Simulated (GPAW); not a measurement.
Consider Sn on a Se site (antisite) in SnSe.

```cif
data_structure
_symmetry_space_group_name_H-M 'P 1'
_symmetry_Int_Tables_number 1
_cell_length_a 8.5136
_cell_length_b 8.5136
_cell_length_c 8.5136
_cell_angle_alpha 60.000
_cell_angle_beta 60.000
_cell_angle_gamma 60.000
_cell_volume 436.33
loop_
_atom_site_label
_atom_site_type_symbol
_atom_site_fract_x
_atom_site_fract_y
_atom_site_fract_z
_atom_site_occupancy
Sn1 Sn 0.00039 0.99879 0.00112 1
Sn2 Sn 0.99706 0.00067 0.50329 1
Sn3 Sn 0.00132 0.49698 0.00191 1
Sn4 Sn 0.50254 0.00421 0.99861 1
Sn5 Sn 0.00096 0.50110 0.49935 1
Sn6 Sn 0.49881 0.00071 0.50128 1
Sn7 Sn 0.49420 0.49976 0.00568 1
Sn8 Sn 0.49961 0.50164 0.49885 1
Sn9 Sn 0.24838 0.24781 0.25242 1
Se10 Se 0.25008 0.24995 0.75009 1
Se11 Se 0.24984 0.74943 0.25033 1
Se12 Se 0.74968 0.24997 0.25034 1
Se13 Se 0.24977 0.74983 0.75048 1
Se14 Se 0.74990 0.24941 0.75025 1
Se15 Se 0.75009 0.74996 0.24993 1
Se16 Se 0.74920 0.74926 0.75157 1
```

Absorber: atom 1, with 3 Se at 3.00 Å and 3 Se at 3.01 Å (octahedral; 5.2 Å from the defect atom). Method: GPAW, LDA, excited-electron core hole (neutral cell), 16-atom cell with 8.5 Å between holes, 3×3×3 k points, dipole transitions, Gaussian full width 8.49 eV.

Q: Predict the near-edge structure at the Sn K edge.

Main maxima up to 22 eV above the zero (height): 2.4 eV (1.43). A K edge sees empty p states on the absorber. 

The Sn K spectrum (energy from the lowest empty level; intensity scaled to a mean of 1 over the first 20 eV):

```csv
E (eV),intensity
-2.0,0.81
-1.4,0.95
-0.8,1.07
-0.2,1.19
0.4,1.29
1.0,1.36
1.6,1.41
2.2,1.43
2.8,1.43
3.4,1.39
4.0,1.34
4.6,1.28
5.2,1.21
5.8,1.13
6.4,1.05
7.0,0.99
7.6,0.93
8.2,0.88
8.8,0.84
9.4,0.82
10.0,0.80
10.6,0.80
11.2,0.80
11.8,0.80
12.4,0.81
13.0,0.82
13.6,0.83
14.2,0.84
14.8,0.84
15.4,0.85
16.0,0.85
16.6,0.86
17.2,0.86
17.8,0.86
18.4,0.86
19.0,0.87
19.6,0.88
20.2,0.89
20.8,0.90
21.4,0.91
22.0,0.93
22.6,0.95
23.2,0.96
23.8,0.97
24.4,0.98
25.0,0.98
25.6,0.97
26.2,0.95
```

The script folds with a Gaussian, whereas the core hole's own line is a Lorentzian, so the onset is too steep and the first peak too high. The cell shows no gap over 0.35 eV; the host's own band filling, the defect's levels or the functional may be the cause. In so small a cell the defects form an ordered array, and no site is far from one.

Wall times of the underlying runs (GPAW, LDA, Sn9Se7, 16 atoms, k-mesh 3×3×3, cutoff 400 eV), all on 4 MPI ranks of Arm Neoverse V1, shared host:

| run | spectrum's k-mesh | empty bands | core hole | wall time |
| --- | --- | --- | --- | --- |
| SCF | – | – | – | 89 s |
| core-level spectrum | 3×3×3 | 204 | XCH | 6.7 min |

[Banner, clock and machine lines of the logs are left out without a mark of their own.]

[Logs are printed without paths, hosts, clocks, repeated set-up lines and the standing remarks that a program may print on its own settings, such as how far it seeks lower states.]

[Hosts, paths, dates, database ids (printed as entryN), source tags and the programs' standing remarks are cut or masked in the printed files.]

[Lists of maxima count a maximum above −3 eV only where it reaches 4 % of the highest in the window and stands out from its surroundings by 2 % of it (1.5 % where it reaches 55 %); shoulders and weaker maxima are passed over, and of the rest the first, up to two pre-edge ones and the few strongest are named.]
